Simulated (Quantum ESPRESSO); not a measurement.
# Angle-resolved view of the (110) face of bcc Li (6-atom slab)

Wanted: the bands by layer, the work function or ionisation potential, and valence spectra of the (110) face of bcc Li (6-atom slab).

Method: DFT, PBEsol, plane waves, ultrasoft GBRV pseudopotentials, scalar-relativistic, in Quantum ESPRESSO 7.5.

Report form: the programs' logs are mostly left out.

## 1. The structure

The structure is cubic, space group Im-3m (No. 229). The conventional cell has a = 3.509 Å, b = 3.509 Å, c = 3.509 Å, α = 90.00°, β = 90.00°, γ = 90.00°. Nearest to Li lie 8 Li at 3.04 Å.

Coordinates:

```xyz
1
Lattice="-1.7547 1.7547 1.7547 1.7547 -1.7547 1.7547 1.7547 1.7547 -1.7547" Properties=species:S:1:pos:R:3 pbc="T T T"
Li    0.0000    0.0000    0.0000
```

## 2. Projected DOS and spectra

projwfc.x splits the states by atom and shell, which the spectra need, since each shell has its own cross section.

Input file projwfc.in:

```
&projwfc
  prefix = 'pes'
  outdir = './tmp'
  filpdos = 'pes'
  ngauss = 0
  degauss = 0.00735
  DeltaE = 0.05
  Emin = -29.24
  Emax = 12.76
/
```

Started as:

```bash
> OMP_NUM_THREADS=1 mpirun -n 4 projwfc.x -nk 4 -in projwfc.in > projwfc.out
```

The job ended after 0.91 s (4 MPI ranks of Arm Neoverse V1, shared host).

This step gave:

| Property | Result |
| --- | --- |
| zero of energy | Fermi level |
| share of occupied states in no projected shell | 0.0012 of the occupied states in the window |
| DOS at the Fermi level | 0.4982 states/eV/cell |

Maxima picked by a test of local sharpness, so broad peaks and shoulders can be missing; peaks within 0.45 eV of a curve's cut are left out. Valence peaks, by row:

```csv
photon energy (eV),binding energy (eV),height (% of the maximum within 13 eV),main shell,its share (%)
21.2,1.846,99.35,Li 2s,75.37
21.2,1.446,100,Li 2s,70.02
21.2,0.9455,99,Li 2s,63.09
40.8,2.296,100,Li 2s,90.9
1487,2.346,100,Li 2s,99.81
2150,2.346,100,Li 2s,99.89
8048,2.346,100,Li 2s,99.98
```

Recipe: projected DOS times atomic cross section and asymmetry factor (linear light, 10° from the polarisation), occupied states only, Fermi edge at 77 K, a Lorentzian width of 0.2 eV growing by 0.08 eV per eV of binding energy, and a resolution of 0.2 eV. Curves are cut 10 eV under the photon energy, above any shell that the free atom's threshold puts out of reach, or at the lower edge of the window: 5.1 eV at 21.2 eV, 5.1 eV at 40.8 eV, 5.1 eV at 1486.7 eV, 5.1 eV at 2150 eV and 5.1 eV at 8047.8 eV. Matrix elements of the solid and inelastic losses aren't modelled, nor non-dipole terms, which matter above 3 keV.

Share of each shell in the spectrum's area (%), by photon energy:

```csv
shell,21.2 eV,40.8 eV,1486.7 eV,2150 eV,8047.8 eV
Li 2s,72.6,86.0,99.7,99.8,100.0
Li 2p,27.4,14.0,0.3,0.2,0.0
```

Cross sections used, in Mb an electron:

```csv
shell,21.2 eV,40.8 eV,1486.7 eV,2150 eV,8047.8 eV
Li 2s,0.47,0.14,1.1e-5,3.4e-6,4.6e-8
Li 2p,0.075,0.011,3.3e-8,6.7e-9,2.3e-11
```

At the Fermi level the DOS is 0.50 states/eV a cell, and on the broadened curves Li 2p holds 90 % of the total there.

## 3. Relaxing the atoms

System of this step: Li. The cell holds 6 atoms: 6 Li. Its edges and angles: a = 3.039 Å, b = 4.963 Å, c = 25.407 Å, α = 90.0°, β = 90.0°, γ = 144.7°. It derives from Li. How the cell was made: stoichiometric; both faces alike. Regions: L1, 1 atom (1 Li); L2, 1 atom (1 Li); L3, 1 atom (1 Li); mid, 1 atom (1 Li); rest, 2 atoms (2 Li). Vacuum lies along c.

Levels and vacuum steps follow bond lengths, so the atoms are relaxed first. 2 atoms are held to stand for the bulk.

Input file relax.in:

```
&control
  calculation = 'relax'
  prefix = 'pes'
  outdir = './tmp'
  pseudo_dir = './pp'
  tprnfor = .true.
  nstep = 45
  forc_conv_thr = 0.00117
/
&system
  ibrav = 0
  nat = 6
  ntyp = 1
  ecutwfc = 40.0
  ecutrho = 200.0
  occupations = 'smearing'
  nbnd = 17
  smearing = 'fd'
  degauss = 0.00367
/
&electrons
  conv_thr = 3.6e-08
  mixing_beta = 0.3
  electron_maxstep = 120
  mixing_mode = 'local-TF'
/
&ions
/
ATOMIC_SPECIES
Li 6.9400 li_pbesol_v1.4.uspp.F.UPF
CELL_PARAMETERS angstrom
 3.039142949 0.000000000 0.000000000
 -4.052190599 2.865331451 0.000000000
 0.000000000 0.000000000 25.407249136
ATOMIC_POSITIONS crystal
Li 1.000000000 1.000000000 0.744167503
Li 1.000000000 0.500000000 0.646500502
Li 1.000000000 1.000000000 0.548833501 0 0 0
Li 1.000000000 0.500000000 0.451166499 0 0 0
Li 1.000000000 1.000000000 0.353499498
Li 1.000000000 0.500000000 0.255832497
K_POINTS automatic
16 16 1 0 0 0
```

Started as:

```bash
> OMP_NUM_THREADS=1 mpirun -n 4 pw.x -nk 4 -in relax.in > relax.out
```

Run time: 31 min. Hardware: 4 MPI ranks.

The steps of the relaxation:

```csv
step,energy less that of the first step (eV),largest force (eV/Å)
1,0.0000,0.1143
2,-0.0007,0.1127
3,-0.0014,0.1103
4,-0.0025,0.1072
5,-0.0040,0.1024
6,-0.0061,0.0951
7,-0.0089,0.0839
8,-0.0120,0.0663
9,-0.0146,0.0388
10,-0.0151,0.0551
11,-0.0153,0.0572
12,-0.0156,0.0586
13,-0.0160,0.0597
14,-0.0168,0.0601
15,-0.0181,0.0592
16,-0.0199,0.0563
17,-0.0225,0.0494
18,-0.0254,0.0352
19,-0.0271,0.0421
20,-0.0272,0.0409
```

The atoms that moved most (Å):

```csv
atom,dx,dy,dz,length
Li1,0.000,0.000,-0.282,0.282
Li6,0.000,0.000,0.282,0.282
Li5,0.000,0.000,0.090,0.090
Li2,0.000,0.000,-0.090,0.090
```

Final coordinates:

```xyz
6
Lattice="3.0391 0.0000 0.0000 -4.0522 2.8653 0.0000 0.0000 0.0000 25.4073" Properties=species:S:1:pos:R:3
Li   -1.0130    2.8653   18.6256
Li    1.0130    1.4327   16.3355
Li   -1.0130    2.8653   13.9444
Li    1.0130    1.4327   11.4629
Li   -1.0130    2.8653    9.0717
Li    1.0130    1.4327    6.7817
```

This step gave:

```
free energy  : -1172.5503 eV
Fermi energy : -0.7899 eV
```

The relaxation ends 4.5 meV an atom lower, with a reported largest force of 0.041 eV/Å.

## 4. Self-consistent run

The self-consistent run comes first.

Input file scf.in:

```
&control
  calculation = 'scf'
  prefix = 'pes'
  outdir = './tmp'
  pseudo_dir = './pp'
  tprnfor = .true.
/
&system
  ibrav = 0
  nat = 6
  ntyp = 1
  ecutwfc = 40.0
  ecutrho = 200.0
  occupations = 'smearing'
  nbnd = 18
  smearing = 'fd'
  degauss = 0.00367
/
&electrons
  conv_thr = 3.6e-08
  mixing_beta = 0.3
  electron_maxstep = 120
  mixing_mode = 'local-TF'
/
ATOMIC_SPECIES
Li 6.9400 li_pbesol_v1.4.uspp.F.UPF
CELL_PARAMETERS angstrom
 3.039143030 0.000000000 0.000000000
 -4.052189690 2.865331400 0.000000000
 0.000000000 0.000000000 25.407250890
ATOMIC_POSITIONS crystal
Li 1.000000000 1.000000000 0.733080220
Li 1.000000000 0.500000000 0.642948050
Li 1.000000000 1.000000000 0.548833500
Li 1.000000000 0.500000000 0.451166500
Li 1.000000000 1.000000000 0.357051950
Li 1.000000000 0.500000000 0.266919780
K_POINTS automatic
20 20 1 0 0 0
```

Started as:

```bash
> OMP_NUM_THREADS=1 mpirun -n 4 pw.x -nk 4 -in scf.in > scf.out
```

Run time: 3.1 min. Hardware: 4 MPI ranks; 12 min of CPU time.

This step gave:

| Item | Value |
| --- | --- |
| free energy | -1172.5485 eV |
| Fermi energy | -0.7786 eV |

## 5. Planar potential and vacuum level

pp.x writes the bare plus Hartree potential and average.x takes its planar mean, whose flat part in the vacuum is the vacuum level.

Input file pp.in:

```
&inputpp
  prefix = 'pes'
  outdir = './tmp'
  filplot = 'v.dat'
  plot_num = 11
/
```

Input file average.in:

```
1
v.dat
1.0
400
3
3.779
```

Started as:

```bash
> OMP_NUM_THREADS=1 pp.x -in pp.in > pp.out
> OMP_NUM_THREADS=1 average.x < average.in > average.out
```

The job ended after 1.5 s (1 MPI rank).

This step gave:

| Item | Value |
| --- | --- |
| work function, upper face | 3.169 eV |
| work function, lower face | 3.169 eV |

The planar mean, electrostatic potential oscillates, so the rows of the table below give means over windows of 2.38 Å about each position, cut where the curve ends. Its maxima inside the range that stand out by 2 % of the span (Å: eV): 7.9: 1.51, 10.3: 1.73, 12.7: 1.90, 15.1: 1.73, 17.5: 1.51. Its minima: 6.7: -2.69, 9.1: -2.33, 11.4: -2.40, 14.0: -2.40, 16.3: -2.33, 18.7: -2.69.

From the Fermi level. Table of planar mean, electrostatic potential by z; means over each step:

```csv
z (Å),"planar mean, electrostatic potential (eV)"
1.19,3.17
3.57,3.10
5.95,0.145
8.33,-0.378
10.71,-0.209
13.09,-0.0514
15.47,-0.185
17.85,-0.504
20.23,1.89
22.61,3.15
24.99,3.17
```

## 6. Projected DOS and spectra

Input file projwfc.in:

```
&projwfc
  prefix = 'pes'
  outdir = './tmp'
  filpdos = 'pes'
  ngauss = 0
  degauss = 0.01102
  DeltaE = 0.05
  Emin = -30.78
  Emax = 11.22
/
```

Started as:

```bash
> OMP_NUM_THREADS=1 mpirun -n 4 projwfc.x -in projwfc.in > projwfc.out
```

Wall time 2.9 s (4 MPI ranks).

Numbers from this step:

- share of occupied states in no projected shell: 0.0015 of the occupied states in the window
- DOS at the Fermi level: 2.890 states/eV/cell

The DOS by E, zero at the Fermi level; read off at these points; values in states/eV/cell:

```csv
E (eV),total,Li 2p,Li 2s
-5.28,0,0,0
-4.98,0,0,0
-4.78,0,0,0
-4.48,0,0,0
-4.28,0,0,0
-3.98,0,0,0
-3.78,4.6e-4,4.1e-5,4.2e-4
-3.48,0.177,0.0239,0.154
-3.28,0.535,0.123,0.411
-2.98,0.961,0.371,0.589
-2.78,0.985,0.469,0.517
-2.48,1.35,0.755,0.600
-2.28,1.50,0.915,0.587
-1.98,1.56,1.05,0.511
-1.78,1.79,1.25,0.548
-1.48,2.04,1.50,0.531
-1.28,1.91,1.46,0.445
-0.98,2.15,1.71,0.438
-0.78,2.48,2.01,0.464
-0.48,2.33,1.95,0.371
-0.28,2.78,2.39,0.383
0.02,2.92,2.58,0.334
0.22,3.62,3.28,0.331
0.32,3.83,3.51,0.308
0.52,3.65,3.39,0.253
0.72,3.48,3.27,0.202
1.02,2.87,2.71,0.143
1.22,2.83,2.68,0.131
1.52,2.36,2.27,0.0775
1.72,1.90,1.82,0.0558
2.02,1.43,1.38,0.0405
2.22,1.1,1.06,0.0237
2.52,1.08,1.03,0.0241
2.72,0.952,0.856,0.0318
3.02,3.50,2.16,0.911
3.22,5.31,2.92,1.75
3.52,5.15,3.11,1.28
3.72,4.37,2.73,0.995
4.02,3.76,2.48,0.724
```

This run's widths, added to any smearing of the DOS itself: Gaussian 0.3 eV, Lorentzian 0.05 eV plus 0.05 an eV of depth. Table of intensity by binding energy, zero at the Fermi level; values in % of the maximum within 13 eV:

```csv
binding energy (eV),21.2 eV,150 eV,250 eV,1486.7 eV,5950 eV
-1.25,0.903,0.838,0.823,0.806,0.804
-1.00,1.16,1.06,1.04,1.01,1.01
-0.75,1.58,1.41,1.38,1.35,1.34
-0.50,2.50,2.16,2.10,2.04,2.03
-0.25,8.92,6.93,6.63,6.31,6.27
0.00,50.2,37.6,35.7,33.8,33.6
0.25,90.9,70.4,67.2,64.0,63.6
0.50,96.6,79.5,76.5,73.3,72.9
0.75,99.6,86.1,83.3,80.3,79.9
1.00,94.9,84.9,82.7,80.3,80.0
1.25,93.7,87.0,85.2,83.3,83.0
1.50,97.8,94.6,93.0,91.3,91.0
1.75,96.8,96.7,95.5,94.2,94.0
2.00,91.7,94.1,93.5,92.7,92.6
2.25,92.0,97.5,97.3,97.0,96.9
2.50,90.9,99.1,99.3,99.4,99.5
2.75,82.9,92.7,93.4,94.1,94.2
3.00,74.4,85.1,86.3,87.6,87.8
3.25,54.3,62.8,64.1,65.7,65.9
3.50,26.3,30.5,31.3,32.3,32.4
3.75,9.26,10.6,10.9,11.2,11.2
4.00,4.02,4.52,4.60,4.69,4.70
4.25,2.44,2.71,2.75,2.79,2.80
4.50,1.71,1.88,1.90,1.93,1.93
4.75,1.29,1.41,1.42,1.44,1.44
5.00,1.01,1.10,1.11,1.12,1.12
5.25,0.823,0.891,0.897,0.904,0.905
```

Maxima picked by a test of local sharpness, so broad peaks and shoulders can be missing; peaks within 0.45 eV of a curve's cut are left out. Valence peaks, by row:

```csv
photon energy (eV),binding energy (eV),height (% of the maximum within 13 eV),main shell,its share (%)
21.2,2.351,92.81,Li 2s,83.65
21.2,1.601,98.55,Li 2s,74.5
21.2,0.7014,100,Li 2s,62.71
150,2.401,100,Li 2s,97.66
150,1.701,97.16,Li 2s,96.06
150,0.8014,86.39,Li 2s,93.29
250,2.401,100,Li 2s,98.79
250,1.701,95.86,Li 2s,97.94
250,0.8014,83.7,Li 2s,96.44
1487,2.451,100,Li 2s,99.85
1487,1.701,94.36,Li 2s,99.72
1487,0.8014,80.79,Li 2s,99.52
5950,2.451,100,Li 2s,99.96
5950,1.701,94.15,Li 2s,99.94
5950,0.8014,80.4,Li 2s,99.89
```

Table of broadened DOS, unweighted empty DOS by E, zero at the Fermi level; read off at these points:

```csv
E (eV),"broadened DOS, unweighted empty DOS (states/eV/cell)"
-0.93,3.4e-5
-0.83,2.4e-4
-0.73,0.00134
-0.63,0.00628
-0.43,0.0782
-0.33,0.210
-0.23,0.474
-0.13,0.907
-0.03,1.49
0.07,2.14
0.27,3.18
0.37,3.45
0.47,3.56
0.57,3.56
0.67,3.50
0.77,3.39
0.97,3.11
1.07,2.95
1.17,2.81
1.27,2.68
1.37,2.54
1.47,2.39
1.67,2.06
1.77,1.88
1.87,1.70
1.97,1.54
2.07,1.39
2.17,1.27
2.37,1.15
2.47,1.15
2.57,1.22
2.67,1.41
2.77,1.77
2.87,2.31
3.07,3.66
3.17,4.24
3.27,4.63
3.37,4.83
```

The spectra weight each projected shell by its atomic cross section (Dirac–Hartree–Slater) and angular factor, for linear light with the analyser at 0° from the polarisation. Broadening, on top of any smearing of the DOS itself: a Gaussian of 0.3 eV and a Lorentzian of 0.05 eV plus 0.05 times the binding energy (full widths), Fermi edge at 300 K. Each atom is damped by exp[−depth/(λ cos θ)], θ = 0° from the normal, λ from the universal curve. Curves are cut 10 eV under the photon energy, above any shell that the free atom's threshold puts out of reach, or at the lower edge of the window: 5.3 eV at 21.2 eV, 5.3 eV at 150 eV, 5.3 eV at 250 eV, 5.3 eV at 1486.7 eV and 5.3 eV at 5950 eV. Dipole terms alone, which is rough above 3 keV; no background, satellites or final-state effects.

How the area divides among the shells (%):

```csv
shell,21.2 eV,150 eV,250 eV,1486.7 eV,5950 eV
Li 2s,74.3,95.7,97.8,99.7,99.9
Li 2p,25.7,4.3,2.2,0.3,0.1
```

Cross sections used, in Mb an electron:

```csv
shell,21.2 eV,150 eV,250 eV,1486.7 eV,5950 eV
Li 2s,0.47,0.0070,0.0020,1.1e-5,1.3e-7
Li 2p,0.075,2.3e-4,3.7e-5,3.3e-8,9.6e-11
```

At the Fermi level the DOS is 2.89 states/eV a cell, and on the broadened curves Li 2p holds 88 % of the total there.

## 7. Bands by layer

The bands are solved at chosen points on the fixed potential, and their plane-wave coefficients give each state's share by layer.

bands.in, as its differences from scf.in of step 4:

```diff
@@ -1,3 +1,3 @@
 &control
-  calculation = 'scf'
+  calculation = 'bands'
   prefix = 'pes'
@@ -5,3 +5,3 @@
   pseudo_dir = './pp'
-  tprnfor = .true.
+  verbosity = 'high'
 /
@@ -23,2 +23,3 @@
   mixing_mode = 'local-TF'
+  diago_full_acc = .true.
 /
@@ -37,3 +38,12 @@
 Li 1.000000000 0.500000000 0.266919780
-K_POINTS automatic
-20 20 1 0 0 0
+K_POINTS crystal
+40
+ 0.50000000 0.00000000 0.00000000 1
+ 0.45833333 0.00000000 0.00000000 1
+ 0.41666667 0.00000000 0.00000000 1
+ 0.37500000 0.00000000 0.00000000 1
+ 0.33333333 0.00000000 0.00000000 1
+ 0.29166667 0.00000000 0.00000000 1
+ ! [... 32 more points ...]
+ 0.05000000 0.05000000 0.00000000 1
+ 0.02500000 0.02500000 0.00000000 1
```

Started as:

```bash
> OMP_NUM_THREADS=1 mpirun -n 4 pw.x -nk 4 -in bands.in > bands.out
```

Run time: 34 s. Hardware: 4 MPI ranks; 2.3 min of CPU time.

A(k,E), total over k along the path and E. Zero: Fermi level.

Ten even steps from '0' (0.01 eV⁻¹) to '9' (6.26 eV⁻¹), each cell a mean:
```
235310000010000111100100000010
126210000010001110210100000100
124111000121001111222110000210
223212100211012211264121001111
322211222113342111243112222123
200211222112952221233111221127
000221111113342112212111111123
000121222123013223101211221121
000022111221002332000311111220
000022222220000110000221221210
000013212220000000000022112200
000002222300000000000023223100
000000333100000000000002332000
000000010000000000000000110000
000000000000000000000000000000
000000000000000000000000000000
000000000000000000000000000000
000000000000000000000000000000
000000000000000000000000000000
000000000000000000000000000000
000000000000000000000000000000
000000000000000000000000000000
```
Columns: k along the path (Å⁻¹) from 0 to 6.74 (not evenly spaced); rows upwards: E (eV) from -7.7 to 2.65.

A(k,E), top over k along the path and E. Zero: Fermi level.

Ten even steps from '0' (0.00 eV⁻¹) to '9' (2.09 eV⁻¹), each cell a mean:
```
235310000011000122100100000010
126210000010001211210200000100
124121000121001112222120000210
224212100211013211264121002211
321212222213342111243113223123
100211232112952221233112331127
000221111113342112312111111123
000121222123013223101211221121
000022111222002332000311111130
000022222220000110000221221310
000013212310000000000032112200
000002222300000000000013223100
000000333100000000000002332000
000000010000000000000000110000
000000000000000000000000000000
000000000000000000000000000000
000000000000000000000000000000
000000000000000000000000000000
000000000000000000000000000000
000000000000000000000000000000
000000000000000000000000000000
000000000000000000000000000000
```
Columns: k along the path (Å⁻¹) from 0 to 6.74 (not evenly spaced); rows upwards: E (eV) from -7.7 to 2.65.

A(k,E), middle over k along the path and E. Zero: Fermi level.

Values in eV⁻¹, 12 rows by 16 columns, each cell a mean:
```
0.54 0.96 0.20 0.03 0.03 0.14 0.11 0.13 0.25 0.27 0.20 0.20 0.03 0.03 0.11 0.13
0.47 0.71 0.25 0.09 0.08 0.30 0.15 0.33 0.26 0.31 0.63 0.34 0.14 0.04 0.23 0.23
0.49 0.45 0.28 0.27 0.27 0.26 0.85 0.66 0.32 0.41 0.91 0.33 0.26 0.28 0.24 0.68
0.10 0.25 0.38 0.25 0.25 0.38 0.90 0.67 0.46 0.50 0.39 0.46 0.27 0.23 0.32 0.75
0.03 0.08 0.49 0.34 0.33 0.49 0.22 0.38 0.58 0.42 0.08 0.47 0.35 0.33 0.41 0.37
0.01 0.02 0.41 0.45 0.45 0.46 0.05 0.05 0.15 0.06 0.02 0.33 0.48 0.44 0.53 0.10
0.01 0.01 0.14 0.58 0.59 0.21 0.02 0.02 0.03 0.02 0.01 0.09 0.54 0.59 0.36 0.02
0.01 0.01 0.02 0.20 0.21 0.03 0.01 0.01 0.01 0.01 0.01 0.02 0.13 0.27 0.05 0.01
0.00 0.01 0.01 0.03 0.03 0.01 0.01 0.01 0.01 0.01 0.01 0.01 0.02 0.03 0.02 0.01
0.00 0.00 0.01 0.01 0.01 0.01 0.01 0.00 0.00 0.00 0.00 0.01 0.01 0.01 0.01 0.01
0.00 0.00 0.00 0.01 0.01 0.01 0.00 0.00 0.00 0.00 0.00 0.00 0.01 0.01 0.01 0.00
0.00 0.00 0.00 0.00 0.01 0.00 0.00 0.00 0.00 0.00 0.00 0.00 0.00 0.01 0.00 0.00
```
Columns: k along the path (Å⁻¹) from 0 to 6.74 (not evenly spaced); rows upwards: E (eV) from -7.7 to 2.65.

Peaks of A(k,E) at the labelled points: for each region the eleven nearest the zero at most, each over 6 % of that point's highest, and the highest may be left out; weight and spread sum the levels within three half widths or 0.3 eV, so near peaks share levels. Peaks of the spectral function:

```csv
point,weight on,E (eV),A (1/eV),weight near the peak,rms spread of levels (eV)
"(½,0)",total,0.3,2.258,2,0.146
"(½,0)",total,0.52,2.304,2,0.146
"(½,0)",total,1.26,1.895,1,0
"(½,0)",total,2.22,1.915,1,0
"(½,0)",top,0.52,0.905,0.721,0.142
"(½,0)",top,1.26,0.571,0.29,0
"(½,0)",top,2.22,0.607,0.315,0
"(½,0)",middle,0.26,0.81,0.558,0.116
"(½,0)",middle,1.26,0.752,0.419,0
"(½,0)",middle,2.22,0.701,0.371,0
Γ,total,-3.22,2.448,2,0.133
Γ,total,-2.62,2.008,2,0.278
Γ,total,-1.84,1.859,1,0
Γ,total,-0.94,1.824,1,0
Γ,total,-0.02,1.979,2,0.227
Γ,total,0.42,1.937,2,0.227
Γ,top,-3.18,0.914,0.997,0.321
Γ,top,-2.62,0.647,0.743,0.274
Γ,top,-1.84,0.626,0.336,0
Γ,top,-0.94,0.636,0.346,0
Γ,top,-0.02,0.833,0.808,0.227
Γ,top,0.42,0.732,0.808,0.227
Γ,middle,-3.42,0.911,0.629,0.11
Γ,middle,-2.62,0.711,0.513,0.246
Γ,middle,-1.86,0.604,0.328,0
Γ,middle,-0.94,0.544,0.306,0
Γ,middle,0,0.291,0.365,0.213
Γ,middle,0.42,0.443,0.365,0.213
"(0,½)",total,0.04,7.156,6,0.131
"(0,½)",top,0.06,2.373,2.012,0.132
"(0,½)",middle,0.04,2.415,1.976,0.127
"(½,½)",total,0.04,7.156,6,0.131
"(½,½)",top,0.06,2.373,2.012,0.132
"(½,½)",middle,0.04,2.415,1.976,0.127
"(½,−½)",total,0.04,7.156,6,0.131
"(½,−½)",top,0.06,2.373,2.012,0.132
"(½,−½)",middle,0.04,2.415,1.976,0.127
```

States with weight above 0.08 nearest the zero at (½,0) of the zone, within the window kept, -3.4 to 2.6 eV (levels that the program groups as degenerate share a row):

```csv
E (eV),"weight, total","weight, top","weight, middle"
0.25,1.00,0.28,0.45
0.55,1.00,0.45,0.11
1.26,1.00,0.29,0.42
2.21,1.00,0.32,0.37
```

States with weight above 0.08 nearest the zero at Γ of the zone, within the window kept, -3.4 to 2.6 eV (levels that the program groups as degenerate share a row):

```csv
E (eV),"weight, total","weight, top","weight, middle"
-3.44,1.00,0.25,0.49
-3.17,1.00,0.43,0.14
-2.62,1.00,0.31,0.38
-1.85,1.00,0.34,0.33
-0.94,1.00,0.35,0.31
-0.02,1.00,0.44,0.12
0.43,1.00,0.37,0.25
```

States with weight above 0.08 nearest the zero at (0,½) of the zone, within the window kept, -3.4 to 2.6 eV (levels that the program groups as degenerate share a row):

```csv
E (eV),"weight, total","weight, top","weight, middle"
-0.06,2.00,0.65,0.71
0.06,2.00,0.65,0.70
0.26,2.00,0.71,0.57
```

States with weight above 0.08 nearest the zero at (½,½) of the zone, within the window kept, -3.4 to 2.6 eV (levels that the program groups as degenerate share a row):

```csv
E (eV),"weight, total","weight, top","weight, middle"
-0.06,2.00,0.65,0.71
0.06,2.00,0.65,0.70
0.26,2.00,0.71,0.57
```

## 8. What came out

```
work function : 3.17 eV
```

What this shows: The Fermi level of the (110) face of bcc Li (6-atom slab) lies 3.17 eV below the vacuum. No level with weight over 0.3 between −3.0 and 2.7 eV at the labelled points has over 36 % of its weight in the top region and under 6 % in the middle, the test used here for a surface state; levels near these limits can still be surface states of a thicker slab. Small or evenly spaced maxima in the DOS and spectra can be ripples of the k-mesh or the slab's few quantum-well levels. The slab's own atoms span 11.8 Å, so bulk bands appear as a few quantum-well levels, and states of the two faces can mix.

[Logs are printed without paths, hosts, clocks, repeated set-up lines and the standing remarks that a program may print on its own settings, such as how far it seeks lower states.]

[Hosts, paths, dates, database ids (printed as entryN), source tags and the programs' standing remarks are cut or masked in the printed files.]

[Maps of the electrostatic potential energy from the unnamed code leave out the sawtooth potential of an applied field or a dipole correction, so their vacuum need not be flat; work functions include it.]
